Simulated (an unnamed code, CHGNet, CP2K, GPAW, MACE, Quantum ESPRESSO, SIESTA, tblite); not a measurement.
# CP2K runs on void in ZrH (64 atoms), part 2 of 3

Aim: run void in ZrH (64 atoms) in CP2K and see how near its forces come to a plane-wave reference.

Program: CP2K 2026.2; the method stands at each step. Banners, paths, timers and routine set-up lines are dropped from the logs unmarked, and long logs keep their key lines alone; longer cuts are marked.

So far. Step 2 (PBE, DZVP-MOLOPT-SR, 600/50 Ry, diagonalisation): Forces lie 3.6 % from the reference's. Step 3 (PBE, TZV2P-MOLOPT (SR for Zr), 600/50 Ry …): Against the first run (3.6 %), the force difference from the reference is 1.2 %, with 1632 basis functions against 992: the larger basis brings the forces nearer.

### Step 4. PBE, SZV-MOLOPT-SR, 600/50 Ry, diagonalisation

Method: Kohn-Sham DFT, PBE, GTH-PBE pseudopotentials, Gaussian and plane waves, SZV-MOLOPT-SR-GTH, diagonalisation.

The input, input.inp:

```
&GLOBAL
  PROJECT cell
  RUN_TYPE ENERGY_FORCE
  PRINT_LEVEL LOW
&END GLOBAL
&FORCE_EVAL
  METHOD QS
  STRESS_TENSOR ANALYTICAL
  &DFT
    BASIS_SET_FILE_NAME BASIS_MOLOPT
    POTENTIAL_FILE_NAME GTH_POTENTIALS
    &MGRID
      CUTOFF 600
      REL_CUTOFF 50
      NGRIDS 5
    &END MGRID
    &QS
      EPS_DEFAULT 1.0E-12
    &END QS
    &SCF
      SCF_GUESS ATOMIC
      EPS_SCF 5.0E-06
      MAX_SCF 200
      ADDED_MOS 32
      &DIAGONALIZATION
        ALGORITHM STANDARD
      &END DIAGONALIZATION
      &SMEAR ON
        METHOD FERMI_DIRAC
        ELECTRONIC_TEMPERATURE [K] 580
      &END SMEAR
      &MIXING
        METHOD BROYDEN_MIXING
        ALPHA 0.15
        NBROYDEN 12
      &END MIXING
      &PRINT
        &RESTART OFF
        &END RESTART
      &END PRINT
    &END SCF
    &XC
      &XC_FUNCTIONAL PBE
      &END XC_FUNCTIONAL
    &END XC
    &PRINT
      &MULLIKEN ON
      &END MULLIKEN
      &HIRSHFELD ON
        SHAPE_FUNCTION DENSITY
      &END HIRSHFELD
      &MO ON
        EIGENVALUES T
        OCCUPATION_NUMBERS T
        MO_INDEX_RANGE 197 220
        &EACH
          QS_SCF 0
        &END EACH
        ADD_LAST NUMERIC
      &END MO
    &END PRINT
  &END DFT
  &SUBSYS
    &CELL
      A 9.72840 0.00000 0.00000
      B 0.00000 9.72840 0.00000
      C 0.00000 0.00000 9.89600
    &END CELL
    &TOPOLOGY
      COORD_FILE_NAME structure.xyz
      COORD_FILE_FORMAT XYZ
    &END TOPOLOGY
    &KIND Zr
      BASIS_SET SZV-MOLOPT-SR-GTH-q12
      POTENTIAL GTH-PBE-q12
    &END KIND
    &KIND H
      BASIS_SET SZV-MOLOPT-SR-GTH-q1
      POTENTIAL GTH-PBE-q1
    &END KIND
  &END SUBSYS
  &PRINT
    &FORCES ON
    &END FORCES
    &STRESS_TENSOR ON
    &END STRESS_TENSOR
  &END PRINT
&END FORCE_EVAL
```

The input, structure.xyz:

```xyz
64

[... 64 atom lines left out: the same atoms as in the first run ...]
```

On the command line:

```sh
OMP_NUM_THREADS=1 cp2k.psmp -i input.inp > output.txt
```

Numbers of over 12 decimals in the logs are rounded to 6 here.

The program printed:

```text
CP2K| version string:                                       CP2K version 2026.2
 CP2K| Input file name                                                 input.inp
 GLOBAL| Basis set file name                                        BASIS_MOLOPT
 GLOBAL| Potential file name                                      GTH_POTENTIALS
 GLOBAL| Run type                                                   ENERGY_FORCE
 GLOBAL| Total number of message passing processes                             1
 GLOBAL| Number of threads for this process                                    1
 TOTAL NUMBERS AND MAXIMUM NUMBERS
  Total number of            - Atomic kinds:                                   2
                             - Atoms:                                         64
[... lines left out ...]
                        Smear method:                                FERMI_DIRAC
[... lines left out ...]
 Number of electrons:                                                        416
[... lines left out ...]
  Step     Update method    Convergence         Total energy    Change
[... lines left out ...]
  *** SCF run converged in    18 steps ***
[... lines left out ...]
  Fermi energy:                                                 0.378396
  Total energy:                                             -1524.009947
  Total energy (extrapolated to T->0):                      -1524.002220
[... lines left out ...]
 MO| E(Fermi):            0.378396 a.u.         10.296682 eV
[... lines left out ...]
 !-----------------------------------------------------------------------------!
 !-----------------------------------------------------------------------------!
                           Hirshfeld Charges
  #Atom  Element  Kind  Ref Charge     Population                    Net charge
      1       Zr     1      12.000         11.881                         0.119
      2       Zr     1      12.000         11.876                         0.124
      3       H      2       1.000          1.129                        -0.129
[...]
63       Zr     1      12.000         11.865                         0.135
     64       H      2       1.000          1.144                        -0.144
  Total Charge                                                            0.001
 !-----------------------------------------------------------------------------!
 ENERGY| Total FORCE_EVAL ( QS ) energy [hartree]          -1524.010108
 FORCES| Atomic forces [hartree/bohr]
 FORCES|   Atom     x               y               z               |f|
 FORCES|      1 -1.15386765E-03  1.74981366E-02  8.06348959E-04   1.75546687E-02
 FORCES|      2 -9.18561683E-03 -4.78451095E-03  1.13315419E-02   1.53515779E-02
 FORCES|      3 -1.53814715E-03  1.27553060E-03 -5.54073177E-03   5.89004104E-03
[...]
FORCES|     63  1.62312282E-03  3.61744453E-03  2.25525388E-03   4.56142551E-03
 FORCES|     64 -2.38893837E-03 -4.65273638E-03  3.17963956E-03   6.12087332E-03
 FORCES| Sum    -1.46456225E-05 -1.77585343E-05  6.42129786E-06
 FORCES| Total atomic force                                       2.38975494E-05
 STRESS| Analytical stress tensor [bar]
 STRESS|                        x                   y                   z
 STRESS|      x       -1.20542166245E+05   2.19199514658E+02  -2.31202835116E+03
 STRESS|      y        2.19199514658E+02  -1.05381104003E+05  -1.28079781374E+03
 STRESS|      z       -2.31202835116E+03  -1.28079781374E+03  -4.08919953931E+04
 STRESS| 1/3 Trace                                            -8.89384218806E+04
```

Numbers from this run, and their distance from the reference:

- r.m.s. force component: 0.3806 eV/Å
- r.m.s. difference of force components: 208.2 meV/Å
- longest difference of force vectors: 1004 meV/Å
- force difference over r.m.s. force: 53.78 %
- slope of forces against the reference's: 0.8386
- correlation of force components: 0.853
- pressure: -8.894 GPa
- pressure difference: -7.357 GPa

This is a coarse setting, run to see what it loses.

Against the first run (3.6 %), the force difference from the reference is 54 %, with 352 basis functions against 992: the smaller basis costs accuracy.

### Step 5. r2SCAN, SCAN potentials, DZVP-UZH(SCAN), 800/50 Ry, diagonalisation

Method: Kohn-Sham DFT, r2SCAN, GTH-SCAN pseudopotentials, Gaussian and plane waves, DZVP-MOLOPT (UZH set), diagonalisation.

Edit input.inp of step 4 so:

```diff
@@ -9,6 +9,6 @@
   &DFT
-    BASIS_SET_FILE_NAME BASIS_MOLOPT
-    POTENTIAL_FILE_NAME GTH_POTENTIALS
+    BASIS_SET_FILE_NAME BASIS_MOLOPT_UZH
+    POTENTIAL_FILE_NAME POTENTIAL_UZH
     &MGRID
-      CUTOFF 600
+      CUTOFF 800
       REL_CUTOFF 50
@@ -23,3 +23,3 @@
       MAX_SCF 200
-      ADDED_MOS 32
+      ADDED_MOS 36
       &DIAGONALIZATION
@@ -42,3 +42,7 @@
     &XC
-      &XC_FUNCTIONAL PBE
+      &XC_FUNCTIONAL
+        &MGGA_X_R2SCAN
+        &END MGGA_X_R2SCAN
+        &MGGA_C_R2SCAN
+        &END MGGA_C_R2SCAN
       &END XC_FUNCTIONAL
@@ -68,13 +72,36 @@
     &END CELL
-    &TOPOLOGY
-      COORD_FILE_NAME structure.xyz
-      COORD_FILE_FORMAT XYZ
-    &END TOPOLOGY
+    &COORD
+      Zr 0.01051 1.54292 0.00732
+      Zr 1.65587 0.04961 2.47172
+      H 9.72023 9.71955 3.73713
+      H 9.72509 0.00739 1.25293
+      Zr 9.71371 1.62367 4.96453
+      Zr 1.57513 0.02685 7.43506
+      H 9.71838 0.00749 8.64524
+      H 0.01644 9.68462 6.24537
+      Zr 0.05283 4.88405 9.88789
+      Zr 1.57016 3.29326 2.50972
+      H 0.01060 3.27876 3.68913
+      H 9.69328 3.19237 1.25828
+      Zr 9.71225 4.86994 4.94869
+      Zr 1.58291 3.23129 7.38281
+      H 0.02315 3.32128 8.64604
+      H 0.01226 3.23187 6.19203
+      Zr 0.01595 8.13985 9.88165
+      Zr 1.58641 6.50723 2.49864
+      H 9.67587 6.48787 3.72832
+      H 9.72451 6.47483 1.21186
+[... 40 atom lines left out ...]
+      H 6.46112 6.49954 1.21454
+      Zr 6.50519 8.07399 5.04815
+      Zr 8.04033 6.56365 7.46821
+      H 6.53009 6.51034 8.67464
+    &END COORD
     &KIND Zr
-      BASIS_SET SZV-MOLOPT-SR-GTH-q12
-      POTENTIAL GTH-PBE-q12
+      BASIS_SET DZVP-MOLOPT-SCAN-GTH-q12
+      POTENTIAL GTH-SCAN-q12
     &END KIND
     &KIND H
-      BASIS_SET SZV-MOLOPT-SR-GTH-q1
-      POTENTIAL GTH-PBE-q1
+      BASIS_SET DZVP-MOLOPT-SCAN-GTH-q1
+      POTENTIAL GTH-SCAN-q1
     &END KIND
```

On the command line:

```sh
OMP_NUM_THREADS=1 mpirun -np 4 cp2k.psmp -i input.inp > output.txt
```

The program printed:

```text
CP2K| version string:                                       CP2K version 2026.2
 CP2K| Input file name                                                 input.inp
 GLOBAL| Basis set file name                                    BASIS_MOLOPT_UZH
 GLOBAL| Potential file name                                       POTENTIAL_UZH
 GLOBAL| Run type                                                   ENERGY_FORCE
 GLOBAL| Total number of message passing processes                             4
 GLOBAL| Number of threads for this process                                    1
 TOTAL NUMBERS AND MAXIMUM NUMBERS
  Total number of            - Atomic kinds:                                   2
                             - Atoms:                                         64
[... lines left out ...]
                        Smear method:                                FERMI_DIRAC
[... lines left out ...]
 Number of electrons:                                                        416
[... lines left out ...]
  Step     Update method    Convergence         Total energy    Change
[... lines left out ...]
  *** SCF run converged in    20 steps ***
[... lines left out ...]
  Fermi energy:                                                 0.327181
  Total energy:                                             -1510.606527
  Total energy (extrapolated to T->0):                      -1510.601885
[... lines left out ...]
 MO| E(Fermi):            0.327181 a.u.          8.903055 eV
[... lines left out ...]
 !-----------------------------------------------------------------------------!
 !-----------------------------------------------------------------------------!
                           Hirshfeld Charges
  #Atom  Element  Kind  Ref Charge     Population                    Net charge
      1       Zr     1      12.000         11.846                         0.154
      2       Zr     1      12.000         11.851                         0.149
      3       H      2       1.000          1.149                        -0.149
[...]
63       Zr     1      12.000         11.844                         0.156
     64       H      2       1.000          1.167                        -0.167
  Total Charge                                                            0.000
 !-----------------------------------------------------------------------------!
 ENERGY| Total FORCE_EVAL ( QS ) energy [hartree]          -1510.606470
 FORCES| Atomic forces [hartree/bohr]
 FORCES|   Atom     x               y               z               |f|
 FORCES|      1 -4.55903455E-03  2.42488174E-02  5.34234684E-04   2.46794519E-02
 FORCES|      2 -1.01376184E-02 -2.75094564E-03  4.21071209E-03   1.13167621E-02
 FORCES|      3 -1.59021204E-03  6.52646521E-04 -5.19967999E-03   5.47643989E-03
[...]
FORCES|     63  2.51077471E-03 -7.05186422E-03 -8.17910705E-04   7.53005688E-03
 FORCES|     64 -7.91005681E-03 -5.91528290E-03  2.98801896E-03   1.03192940E-02
 FORCES| Sum    -2.53261513E-04 -1.75515719E-04 -1.75439990E-04
 FORCES| Total atomic force                                       3.54579119E-04
 STRESS| Analytical stress tensor [bar]
 STRESS|                        x                   y                   z
 STRESS|      x       -1.51648953817E+04   2.63841577841E+02  -3.07341570663E+03
 STRESS|      y        2.63841577841E+02  -1.24603070928E+04   9.04847760221E+02
 STRESS|      z       -3.07341570663E+03   9.04847760221E+02   5.27547647663E+03
 STRESS| 1/3 Trace                                            -7.44990866595E+03
```

Against the reference:

```yaml
r_m_s_force_component: 0.4162 eV/Å
r_m_s_difference_of_force_components: 41.63 meV/Å
longest_difference_of_force_vectors: 234.1 meV/Å
force_difference_over_r_m_s_force: 10.75 %
slope_of_forces_against_the_reference_s: 1.072
correlation_of_force_components: 0.9972
pressure: -0.745 GPa
pressure_difference: 0.792 GPa
```

Against the first run (3.6 %), the force difference from the reference is 11 %; the model has changed, so this is no error of the program alone.

The difference per atom is largest on Zr (0.085 eV/Å on average, against 0.028 on H).

### Step 6. PBE, DZVP-MOLOPT-SR, 420/50 Ry, diagonalisation

Method: Kohn-Sham DFT, PBE, GTH-PBE pseudopotentials, Gaussian and plane waves, DZVP-MOLOPT-SR-GTH, diagonalisation.

Edit input.inp of step 5 so:

```diff
@@ -9,8 +9,7 @@
   &DFT
-    BASIS_SET_FILE_NAME BASIS_MOLOPT_UZH
-    POTENTIAL_FILE_NAME POTENTIAL_UZH
+    BASIS_SET_FILE_NAME BASIS_MOLOPT
+    POTENTIAL_FILE_NAME GTH_POTENTIALS
     &MGRID
-      CUTOFF 800
+      CUTOFF 420
       REL_CUTOFF 50
-      NGRIDS 5
     &END MGRID
@@ -42,7 +41,3 @@
     &XC
-      &XC_FUNCTIONAL
-        &MGGA_X_R2SCAN
-        &END MGGA_X_R2SCAN
-        &MGGA_C_R2SCAN
-        &END MGGA_C_R2SCAN
+      &XC_FUNCTIONAL PBE
       &END XC_FUNCTIONAL
@@ -72,12 +67,13 @@
     &END CELL
-    &COORD
-[... 64 atom lines left out: the same atoms as in the first run ...]
-    &END COORD
+    &TOPOLOGY
+      COORD_FILE_NAME structure.xyz
+      COORD_FILE_FORMAT XYZ
+    &END TOPOLOGY
     &KIND Zr
-      BASIS_SET DZVP-MOLOPT-SCAN-GTH-q12
-      POTENTIAL GTH-SCAN-q12
+      BASIS_SET DZVP-MOLOPT-SR-GTH-q12
+      POTENTIAL GTH-PBE-q12
     &END KIND
     &KIND H
-      BASIS_SET DZVP-MOLOPT-SCAN-GTH-q1
-      POTENTIAL GTH-SCAN-q1
+      BASIS_SET DZVP-MOLOPT-SR-GTH-q1
+      POTENTIAL GTH-PBE-q1
     &END KIND
```

structure.xyz is that of step 4.

On the command line:

```sh
OMP_NUM_THREADS=2 cp2k.psmp -i input.inp > output.txt
```

The program printed:

```text
CP2K| version string:                                       CP2K version 2026.2
 CP2K| Input file name                                                 input.inp
 GLOBAL| Basis set file name                                        BASIS_MOLOPT
 GLOBAL| Potential file name                                      GTH_POTENTIALS
 GLOBAL| Run type                                                   ENERGY_FORCE
 GLOBAL| Total number of message passing processes                             1
 GLOBAL| Number of threads for this process                                    2
[... lines left out ...]
                        Smear method:                                FERMI_DIRAC
[... lines left out ...]
 Number of electrons:                                                        416
[... lines left out ...]
  Step     Update method    Convergence         Total energy    Change
[... lines left out ...]
  *** SCF run converged in    19 steps ***
[... lines left out ...]
  Fermi energy:                                                 0.324103
  Total energy:                                             -1527.024086
  Total energy (extrapolated to T->0):                      -1527.017948
[... lines left out ...]
 MO| E(Fermi):            0.324103 a.u.          8.819283 eV
[... lines left out ...]
     64       H      2       1.000          1.156                        -0.156
  Total Charge                                                            0.001
 !-----------------------------------------------------------------------------!
 ENERGY| Total FORCE_EVAL ( QS ) energy [hartree]          -1527.023901
 FORCES| Atomic forces [hartree/bohr]
 FORCES|   Atom     x               y               z               |f|
 FORCES|      1 -3.64508906E-03  2.25742037E-02  2.67359535E-04   2.28681619E-02
 FORCES|      2 -9.43685087E-03 -2.61122002E-03  4.14246057E-03   1.06316793E-02
 FORCES|      3 -1.40339772E-03  7.12778070E-04 -4.92950068E-03   5.17470335E-03
[...]
FORCES|     63  2.75255453E-03 -4.88272056E-03 -8.43817133E-04   5.66829285E-03
 FORCES|     64 -7.35709129E-03 -5.52915367E-03  2.60117184E-03   9.56370364E-03
 FORCES| Sum    -8.08337452E-06 -2.11557811E-05 -4.23748168E-06
 FORCES| Total atomic force                                       2.30404920E-05
 STRESS| Analytical stress tensor [bar]
 STRESS|                        x                   y                   z
 STRESS|      x       -3.01437874793E+04   2.54341468962E+02  -3.01037199926E+03
 STRESS|      y        2.54341468962E+02  -2.69879409572E+04   3.27353531769E+02
 STRESS|      z       -3.01037199926E+03   3.27353531769E+02  -4.12671891499E+03
 STRESS| 1/3 Trace                                            -2.04194824505E+04
```

Against the reference:

| Quantity | Value |
| --- | --- |
| r.m.s. force component | 0.3886 eV/Å |
| r.m.s. difference of force components | 13.94 meV/Å |
| longest difference of force vectors | 82.08 meV/Å |
| force difference over r.m.s. force | 3.6 % |
| slope of forces against the reference's | 1.003 |
| correlation of force components | 0.9994 |
| pressure | -2.042 GPa |
| pressure difference | -0.5049 GPa |
| energy less the same-level run's | -0.0031 meV/atom |
| r.m.s. force difference from the same-level run | 0.097 meV/Å |

Against the first run (3.6 %), the force difference from the reference is 3.6 %: the change moves forces by 0.097 meV/Å r.m.s., so most of the difference comes from elsewhere.

### Step 7. PBE, DZVP-MOLOPT-SR, 600/30 Ry, diagonalisation

Method: Kohn-Sham DFT, PBE, GTH-PBE pseudopotentials, Gaussian and plane waves, DZVP-MOLOPT-SR-GTH, diagonalisation.

Edit input.inp of step 6 so:

```diff
@@ -12,4 +12,5 @@
     &MGRID
-      CUTOFF 420
-      REL_CUTOFF 50
+      CUTOFF 600
+      REL_CUTOFF 30
+      NGRIDS 5
     &END MGRID
@@ -67,6 +68,5 @@
     &END CELL
-    &TOPOLOGY
-      COORD_FILE_NAME structure.xyz
-      COORD_FILE_FORMAT XYZ
-    &END TOPOLOGY
+    &COORD
+[... 64 atom lines left out: the same atoms as in the first run ...]
+    &END COORD
     &KIND Zr
```

The program printed:

```text
CP2K| version string:                                       CP2K version 2026.2
 CP2K| Input file name                                                 input.inp
 GLOBAL| Basis set file name                                        BASIS_MOLOPT
 GLOBAL| Potential file name                                      GTH_POTENTIALS
 GLOBAL| Run type                                                   ENERGY_FORCE
 GLOBAL| Total number of message passing processes                             1
 GLOBAL| Number of threads for this process                                    2
[... lines left out ...]
                        Smear method:                                FERMI_DIRAC
[... lines left out ...]
 Number of electrons:                                                        416
[... lines left out ...]
  Step     Update method    Convergence         Total energy    Change
[... lines left out ...]
  *** SCF run converged in    19 steps ***
[... lines left out ...]
  Fermi energy:                                                 0.324110
  Total energy:                                             -1527.024211
  Total energy (extrapolated to T->0):                      -1527.018075
[... lines left out ...]
 MO| E(Fermi):            0.324110 a.u.          8.819478 eV
[... lines left out ...]
     64       H      2       1.000          1.156                        -0.156
  Total Charge                                                            0.001
 !-----------------------------------------------------------------------------!
 ENERGY| Total FORCE_EVAL ( QS ) energy [hartree]          -1527.024025
 FORCES| Atomic forces [hartree/bohr]
 FORCES|   Atom     x               y               z               |f|
 FORCES|      1 -3.64191474E-03  2.24075982E-02  2.70395337E-04   2.27032401E-02
 FORCES|      2 -9.28078868E-03 -2.55118813E-03  4.14447858E-03   1.04794228E-02
 FORCES|      3 -1.40711194E-03  7.13378277E-04 -4.92665184E-03   5.17308138E-03
[...]
FORCES|     63  2.55148174E-03 -4.85953336E-03 -8.51525851E-04   5.55429742E-03
 FORCES|     64 -7.36279077E-03 -5.52830739E-03  2.60235950E-03   9.56792274E-03
 FORCES| Sum    -9.19312673E-04 -2.57800568E-04 -8.69025746E-05
 FORCES| Total atomic force                                       9.58722577E-04
 STRESS| Analytical stress tensor [bar]
 STRESS|                        x                   y                   z
 STRESS|      x       -3.01346722562E+04   2.56336981575E+02  -3.01071778779E+03
 STRESS|      y        2.56336981575E+02  -2.70110083060E+04   3.25005641792E+02
 STRESS|      z       -3.01071778779E+03   3.25005641792E+02  -4.09771908909E+03
 STRESS| 1/3 Trace                                            -2.04144665504E+04
```

Against the reference:

```
r.m.s. force component                          : 0.3869 eV/Å
r.m.s. difference of force components           : 14.48 meV/Å
longest difference of force vectors             : 82.11 meV/Å
force difference over r.m.s. force              : 3.74 %
slope of forces against the reference's         : 0.9986
correlation of force components                 : 0.9993
pressure                                        : -2.041 GPa
pressure difference                             : -0.5044 GPa
energy less the same-level run's                : -0.0562 meV/atom
r.m.s. force difference from the same-level run : 2.815 meV/Å
```

This is a coarse setting, run to see what it loses.

Against the first run (3.6 %), the force difference from the reference is 3.7 %: the change moves forces by 2.8 meV/Å r.m.s., so most of the difference comes from elsewhere.

[end of part 2 of 3]

[Also dropped from logs without a mark: logging warnings of Python, and SIESTA's first energy breakdown and zero terms.]

[Logs are printed without paths, hosts, clocks, repeated set-up lines and the standing remarks that a program may print on its own settings, such as how far it seeks lower states.]

[Hosts, paths, dates, database ids (printed as entryN), source tags and the programs' standing remarks are cut or masked in the printed files.]

[This study's Quantum ESPRESSO runs used version 7.5.]
